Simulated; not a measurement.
# Collinear magnetic orders of HoB2C2, part 2 of 2

Aim: find out whether HoB2C2 carries moments, and which collinear order costs least.

Plane-wave spin-polarised DFT; first run at PBE with U = 6 eV on Ho f; each input names its own settings.

So far, largest site moment (μB): step 2 (run 1 (ferro ++)) 3.99; step 3 (order 2, typed as antiferro +−) 4.00; step 4 (start 3: antiferro q=(0,0,1/2) +−+−) 3.99; step 5 (order 4, typed as antiferro q=(1/2,1/2,0) +−+−) 3.99; step 6 (run 5 (antiferro q=(0,1/2,0) +−+−)) 4.00.

In doubt: a part-filled 4f shell, where there is one, can sit in one of many states (step 7), so energies may not be the lowest and differences between runs may mislead; couplings from runs with rigid moments are approximate, which bears on exchange couplings and what follows from them; derivatives with an open 4f shell can jump between states (in some of the runs), which bears on exchange couplings and what follows from them.

## Step 7: Start 6: ferro ++

An open shell under U can end in several orbital states, so this order is run again from the occupation matrices of the lowest run so far.

Contents of input.yaml:

```yaml
crystal:
  lattice:
    - [5.3414, 0.0, 0.0]
    - [0.0, 5.3414, 0.0]
    - [0.0, 0.0, 3.5361]
  atoms:
    - { symbol: Ho, position: [0.0, 0.0, 0.0], spin: 4.0 }
    - { symbol: Ho, position: [0.5, 0.5, 0.0], spin: 4.0 }
    - { symbol: B, position: [0.3626, 0.8626, 0.5] }
    - { symbol: B, position: [0.1374, 0.3626, 0.5] }
    - { symbol: B, position: [0.6374, 0.1374, 0.5] }
    - { symbol: B, position: [0.8626, 0.6374, 0.5] }
    - { symbol: C, position: [0.162, 0.662, 0.5] }
    - { symbol: C, position: [0.338, 0.162, 0.5] }
    - { symbol: C, position: [0.838, 0.338, 0.5] }
    - { symbol: C, position: [0.662, 0.838, 0.5] }
magnetization:
  spin_polarized: true
kpoints:
  mp_grid: { grid: [8, 8, 12] }
hamiltonian:
  xc: pbe
  hubbard:
    occupation_matrices:
      a0_more:
        matrix:
          - [0.9967, 0.0, 0.0, 0.0002, -0.0002, 0.0, 0.0]
          - [0.0, 0.9972, -0.0002, 0.0, 0.0, 0.0, -0.0001]
          - [0.0, -0.0002, 0.9968, 0.0, 0.0, -0.0002, -0.0001]
          - [0.0002, 0.0, 0.0, 0.9965, -0.0002, 0.0, 0.0]
          - [-0.0002, 0.0, 0.0, -0.0002, 0.9966, 0.0, 0.0]
          - [0.0, 0.0, -0.0002, 0.0, 0.0, 0.9965, 0.0003]
          - [0.0, -0.0001, -0.0001, 0.0, 0.0, 0.0003, 0.9963]
      a0_less:
        matrix:
          - [0.2865, 0.0, 0.0, 0.3522, -0.2681, 0.0, 0.0]
          - [0.0, 0.8991, -0.2563, 0.0, 0.0, -0.0304, -0.1474]
          - [0.0, -0.2563, 0.2254, 0.0, 0.0, -0.2836, -0.1497]
          - [0.3522, 0.0, 0.0, 0.469, -0.3334, 0.0, 0.0]
          - [-0.2681, 0.0, 0.0, -0.3334, 0.2816, 0.0, 0.0]
          - [0.0, -0.0304, -0.2836, 0.0, 0.0, 0.6033, 0.391]
          - [0.0, -0.1474, -0.1497, 0.0, 0.0, 0.391, 0.2842]
      a1_more:
        matrix:
          - [0.9967, 0.0, 0.0, -0.0002, -0.0002, 0.0, 0.0]
          - [0.0, 0.9968, -0.0002, 0.0, 0.0, 0.0001, 0.0002]
          - [0.0, -0.0002, 0.9972, 0.0, 0.0, 0.0001, 0.0]
          - [-0.0002, 0.0, 0.0, 0.9965, 0.0002, 0.0, 0.0]
          - [-0.0002, 0.0, 0.0, 0.0002, 0.9966, 0.0, 0.0]
          - [0.0, 0.0001, 0.0001, 0.0, 0.0, 0.9963, 0.0003]
          - [0.0, 0.0002, 0.0, 0.0, 0.0, 0.0003, 0.9965]
      a1_less:
        matrix:
          - [0.2865, 0.0, 0.0, -0.3522, -0.2681, 0.0, 0.0]
          - [0.0, 0.2254, -0.2563, 0.0, 0.0, 0.1497, 0.2836]
          - [0.0, -0.2563, 0.8991, 0.0, 0.0, 0.1474, 0.0304]
          - [-0.3522, 0.0, 0.0, 0.469, 0.3334, 0.0, 0.0]
          - [-0.2681, 0.0, 0.0, 0.3334, 0.2816, 0.0, 0.0]
          - [0.0, 0.1497, 0.1474, 0.0, 0.0, 0.2842, 0.391]
          - [0.0, 0.2836, 0.0304, 0.0, 0.0, 0.391, 0.6033]
    sites:
      - { site: 0, l: f, u_eff: 6.0, starting_ns: [{ spin: up, occupation_matrix: a0_more }, { spin: down, occupation_matrix: a0_less }] }
      - { site: 1, l: f, u_eff: 6.0, starting_ns: [{ spin: up, occupation_matrix: a1_more }, { spin: down, occupation_matrix: a1_less }] }
scf:
  occupations: { method: fermi_dirac, width: 0.05 }
  lower_state_search: "off"
checkpoint:
  write: ground.run
  compress: false
  write_wavefunctions: false
  write_every: 100000
```

Launch:

```bash
$ dft run input.yaml --threads 4 --pin off --max-ram 15360MiB --backend cpu --events-out ev --progress --plain --runs-dir out
```

The job ended after 38 s (4 threads of Arm Neoverse V1, shared host; peak memory 1.4 GiB).

The run ends ferromagnetic, with moments up to 3.99 μB.

It ends on the same state as the earlier run of this order.

## Step 8: Energies of the orders

Lowest of the starts tried; no proof of the ground state. Ranking, by row:

```
                 typed order        final state  order kept  energy over the lowest (meV an atom)  energy (meV a magnetic atom)  largest moment (μB)  net moment (μB a cell)  atoms
                antiferro +-  antiferromagnetic         yes                                     0                             0                    4                       0     10
  antiferro q=(0,1/2,0) +-+-  antiferromagnetic         yes                                 0.162                         0.808                3.996                       0     20
                    ferro ++      ferromagnetic         yes                                 0.423                         2.113                3.993                   8.106     10
antiferro q=(1/2,1/2,0) +-+-  antiferromagnetic         yes                                 0.484                         2.422                 3.99                       0     20
  antiferro q=(0,0,1/2) +-+-  antiferromagnetic         yes                                 0.533                         2.663                3.986                       0     20
```

## Step 9: Check by the couplings

Couplings from a run on the lowest state (rigid moments), the nearest shells, then any above a tenth of the largest J:

```
 pair  distance (Å)  mean J (meV)  range within the shell (meV)
Ho–Ho          3.54         0.331                             0
Ho–Ho          3.78       -0.0839                          0.14
Ho–Ho          5.17       -0.0198                         0.092
Ho–Ho          5.34        0.0669                        0.0097
Ho–Ho          6.41       0.00333                         0.020
Ho–Ho          7.07        -0.163                             0
Ho–Ho          7.55       -0.0405                             0
Ho–Ho          8.02       -0.0484                        0.0064
Ho–Ho         10.61       -0.0403                             0
```

With E = −Σ J e·e over ordered pairs, summed pair by pair out to 11.88 Å, the orders cost (meV a magnetic atom):

```
                 typed order  self-consistent  from the couplings
                antiferro +-              0.0                 0.0
  antiferro q=(0,1/2,0) +-+-              0.8                 0.9
                    ferro ++              2.1                 2.0
antiferro q=(1/2,1/2,0) +-+-              2.4                 2.4
  antiferro q=(0,0,1/2) +-+-              2.7                 3.0
```

## Step 10: What came out

```yaml
lowest_state_found: antiferromagnetic (typed antiferro +−)
largest_site_moment_in_that_state: 4.00 μB
net_moment_a_cell_in_that_state: 0 μB
next_state: antiferromagnetic, 0.808 meV a magnetic atom higher
```

In words: Of the runs that finished, the antiferromagnetic state from the start «antiferro +−» lies lowest, with moments up to 4.00 μB, 0.81 meV a magnetic atom below the next, another antiferromagnetic state. The two lowest states lie so close that the mesh, the functional or spin–orbit coupling could swap them. The moments on Ho change by no more than 1 % between the orders, so they keep their size. The couplings rank the orders as the self-consistent runs do; the largest miss is 0.304 meV, on an order at 2.66 meV.

What this leaves open: Only free energies at a smearing of 0.05 eV are compared; with states at the Fermi level the differences shift at zero width. Only 5 distinct end states were reached, which is no proof of the ground state: further patterns and wavevectors are not in the ranking. The cell is a database entry; whether it is the phase that this substance takes at low temperature was not checked, so the results belong to this structure alone. The program's own search for lower states was off in the run that this rests on. Open f shells have many stationary orbital fillings and no spin–orbit coupling acts here, so the state need not be the lowest and spin-only moments miss the orbital part.

[Logs and program files are shortened in this print: banners, set-up blocks, solver, clock and traceback lines can be left out without a mark of their own.]

[Logs are printed without paths, hosts, clocks, repeated set-up lines and the standing remarks that a program may print on its own settings, such as how far it seeks lower states.]

[Hosts, paths, dates, database ids (printed as entryN), source tags and the programs' standing remarks are cut or masked in the printed files.]

[Where a cell is said to come from a database of computed structures, the database is the Materials Project.]
